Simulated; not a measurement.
## Magnetocrystalline anisotropy of EuMg2Sb2

Spin–orbit coupling ties the moments of EuMg2Sb2 to the lattice. Along which direction, and how strongly?

Method: LDA with U = 6 eV on Eu f; plane-wave spin-polarised DFT, collinear, default PAW files, self-consistent single point.

Most raw output is cut from this account.

## (1) The starting structure

It takes space group P-3m1 (No. 164, trigonal). The conventional cell has a = 4.695 Å, b = 4.695 Å, c = 7.724 Å, α = 90.00°, β = 90.00°, γ = 120.00°. Nearest to Eu lie 6 Sb at 3.34 Å. Mg has 4 Sb at 2.86 to 2.92 Å nearest. Sb has 4 Mg at 2.86 to 2.92 Å and 3 Eu at 3.34 Å nearest. Farther neighbours are not listed.

## (2) Self-consistent state

The anisotropy is taken about the ferromagnetic state from the start «ferro +», the lowest with moments of 2 typed orders that finished; other orders were not tried. Wavevectors q are in fractions of the reciprocal vectors of the smallest cell of the crystal, not of the conventional one.

Contents of input.yaml:

```yaml
crystal:
  lattice:
    - [4.695, 0.0, 0.0]
    - [-2.3475, 4.0659892708, 0.0]
    - [0.0, 0.0, 7.724]
  atoms:
    - { symbol: Eu, position: [0.0, 0.0, 0.0], spin: 7.0 }
    - { symbol: Mg, position: [0.3333333333, 0.6666666667, 0.6308] }
    - { symbol: Mg, position: [0.6666666667, 0.3333333333, 0.3692] }
    - { symbol: Sb, position: [0.6666666667, 0.3333333333, 0.7471] }
    - { symbol: Sb, position: [0.3333333333, 0.6666666667, 0.2529] }
magnetization:
  spin_polarized: true
kpoints:
  mp_grid: { grid: [8, 8, 6] }
hamiltonian:
  xc: lda
  hubbard: { sites: [{ species: Eu, l: f, u_eff: 6.0 }] }
scf:
  occupations: { method: fermi_dirac, width: 0.15 }
  lower_state_search: "off"
checkpoint:
  write: ground.run
  compress: false
  write_wavefunctions: false
  write_every: 100000
output:
  write_density: true
  write_potential: true
  elf: true
  volumetric_format: npy
```

Command:

```sh
$ dft run input.yaml --threads 4 --pin off --max-ram 8192MiB --backend cpu --events-out ev --progress --plain --runs-dir out
```

It took 31 s on 4 threads of Arm Neoverse V1, shared host; peak memory 0.89 GiB; 1.9 min of CPU time.

Site moment by atom:

```
atom  site moment (μB)
 Eu1              6.94
 Mg2             -0.01
 Mg3             -0.01
 Sb4             -0.02
 Sb5             -0.02
```

## (3) Anisotropy on a 10×10×6 mesh

Without spin–orbit coupling the computed energy does not depend on the moments' direction. This run adds it in second variation and turns the moments along several directions.

input.yaml, the sections that differ from step 2:

```yaml
crystal:
  lattice:
    - [4.695, 0.0, 0.0]
    - [-2.3475, 4.0659892708, 0.0]
    - [0.0, 0.0, 7.724]
  atoms:
    - { symbol: Eu, position: [0.0, 0.0, 0.0], spin: 6.9 }
    - { symbol: Mg, position: [0.3333333333, 0.6666666667, 0.6308] }
    - { symbol: Mg, position: [0.6666666667, 0.3333333333, 0.3692] }
    - { symbol: Sb, position: [0.6666666667, 0.3333333333, 0.7471] }
    - { symbol: Sb, position: [0.3333333333, 0.6666666667, 0.2529] }
output:
  eigenstates:
    nscf_kmesh: { grid: [10, 10, 6] }
    top_band: c102
    magnetocrystalline_anisotropy: {}
checkpoint:
  read: ground.run
# magnetization, kpoints, hamiltonian, scf: as in step 2
```

Wall time 76 s (4 threads); peak memory 1.8 GiB; 4.9 min of CPU time.

Numbers from this step:

```yaml
free_energy: -25044.1355 eV
gap_by_band_count: 0.4583 eV
magnetization: 7.002 μB
symmetry_operations: 12
final_state: ferromagnetic
electrons_in_the_hubbard_shells: 6.992 electrons
kernel_scale: 1.007
goldstone_residual: 0.01363
uniaxial_constants_k1_k2: -0.07445, -0.003489 meV
k1_k2_by_tetrahedra: -0.08033, -0.001812 meV
```

Force theorem, second variation; meV a cell from the first direction. Anisotropy, by row:

```
     x       y       z  energy (meV)  energy tetrahedra (meV)  beyond first order (meV)  spread (meV)  spread tetrahedra (meV)  on atom Eu1 (meV)  on atom Mg2 (meV)  on atom Mg3 (meV)  on atom Sb4 (meV)  on atom Sb5 (meV)
     0       0       1             0                        0                    0.2268             0                        0                  0                  0                  0                  0                  0
     1       0       0      -0.07794                 -0.08214                    0.1709       0.03537                    0.019           -0.06214           -1.28e-4           -1.28e-4          -0.007029          -0.007029
 0.866     0.5       0      -0.07795                 -0.08214                    0.1709       0.03518                  0.01885           -0.06214           -1.28e-4           -1.28e-4          -0.007031          -0.007031
0.7071       0  0.7071       -0.0381                 -0.04062                    0.1434       0.01909                  0.01234           -0.03028           -5.69e-5           -5.69e-5          -0.003324          -0.003324
0.6124  0.3535  0.7071      -0.03904                 -0.04118                    0.1428        0.0183                 0.006339           -0.03126           -5.97e-5           -5.97e-5           -0.00346           -0.00346
```

Energies count from the first direction. The columns «spread» are the scatter between sub-meshes. A cell here is the cell of the run, with 5 atoms. «Beyond first order» is the run's estimate of what its approximation leaves out. The last columns give the parts found on single atoms, which need not add up to the whole.

The directions spread over 0.0779 meV a cell, the easiest of those tried, (0.87, 0.50, 0.00), lying 90° from the conventional c axis. The largest of the run's measures of uncertainty (scatter between sub-meshes where computed, gap between the sums, terms beyond first order) is 0.227 meV.

## (4) Anisotropy on a 8×8×4 mesh

Differences of this size are sensitive to the sampling, so the pass is repeated on another mesh.

Changes to input.yaml since step 3:

```diff
@@ -23,3 +23,3 @@
   eigenstates:
-    nscf_kmesh: { grid: [10, 10, 6] }
+    nscf_kmesh: { grid: [8, 8, 4] }
     top_band: c102
```

Elapsed: 45 s, on 4 threads; peak memory 1.2 GiB.

This step gave:

* free energy: -25044.1355 eV
* gap by band count: 0.4583 eV
* magnetization: 7.002 μB
* symmetry operations: 12
* final state: ferromagnetic
* electrons in the Hubbard shells: 6.992 electrons
* kernel scale: 1.007
* Goldstone residual: 0.01363
* uniaxial constants K1, K2: -0.06996, -0.003678 meV
* K1, K2 by tetrahedra: -0.07930, -0.001788 meV

Force theorem, second variation; meV a cell from the first direction. Anisotropy, by row:

```
     x       y       z  energy (meV)  energy tetrahedra (meV)  beyond first order (meV)  on atom Eu1 (meV)  on atom Mg2 (meV)  on atom Mg3 (meV)  on atom Sb4 (meV)  on atom Sb5 (meV)
     0       0       1             0                        0                     0.221                  0                  0                  0                  0                  0
     1       0       0      -0.07364                 -0.08109                    0.1681           -0.05934           -1.26e-4           -1.26e-4           -0.00643           -0.00643
 0.866     0.5       0      -0.07365                 -0.08108                    0.1681           -0.05935           -1.26e-4           -1.26e-4          -0.006432          -0.006432
0.7071       0  0.7071       -0.0359                 -0.04009                    0.1419           -0.02883           -5.60e-5           -5.60e-5          -0.003023          -0.003023
0.6124  0.3535  0.7071       -0.0369                 -0.04066                    0.1411           -0.02986           -5.89e-5           -5.89e-5          -0.003163          -0.003163
```

The directions spread over 0.0736 meV a cell, the easiest of those tried, (0.87, 0.50, 0.00), lying 90° from the conventional c axis. The largest of the run's measures of uncertainty (scatter between sub-meshes where computed, gap between the sums, terms beyond first order) is 0.221 meV.

## (5) Convergence

```
   mesh  range of energies (meV a cell)  easiest, from c (°)  time
  8×8×4                          0.0736                   90  45 s
10×10×6                          0.0779                   90  76 s
```

## (6) Outcome

```json
{
 "spread of the directions' energies": "0.0779 meV a cell",
 "largest measure of uncertainty": "0.227 meV"
}
```

**Reading.** The easy direction is not determined: the directions spread over 0.0779 meV a cell, while its error estimate, its scatter between sub-meshes or the gap between its two sums reaches 0.227 meV. Between the last two meshes the direction of the smeared sum stays and the size goes from 0.0736 to 0.0779 meV.

To bear in mind: The dipole–dipole energy is not included. The cell is a database entry; whether it is the phase that this substance takes at low temperature was not checked, so the results belong to this structure alone. The program's own search for lower states was off in the run that this rests on. The 4f shell is half filled, so it carries no orbital moment to first order.

[Logs and program files are shortened in this print: banners, set-up blocks, solver, clock and traceback lines can be left out without a mark of their own.]

[Logs are printed without paths, hosts, clocks, repeated set-up lines and the standing remarks that a program may print on its own settings, such as how far it seeks lower states.]

[Hosts, paths, dates, database ids (printed as entryN), source tags and the programs' standing remarks are cut or masked in the printed files.]

[Where a cell is said to come from a database of computed structures, the database is the Materials Project.]
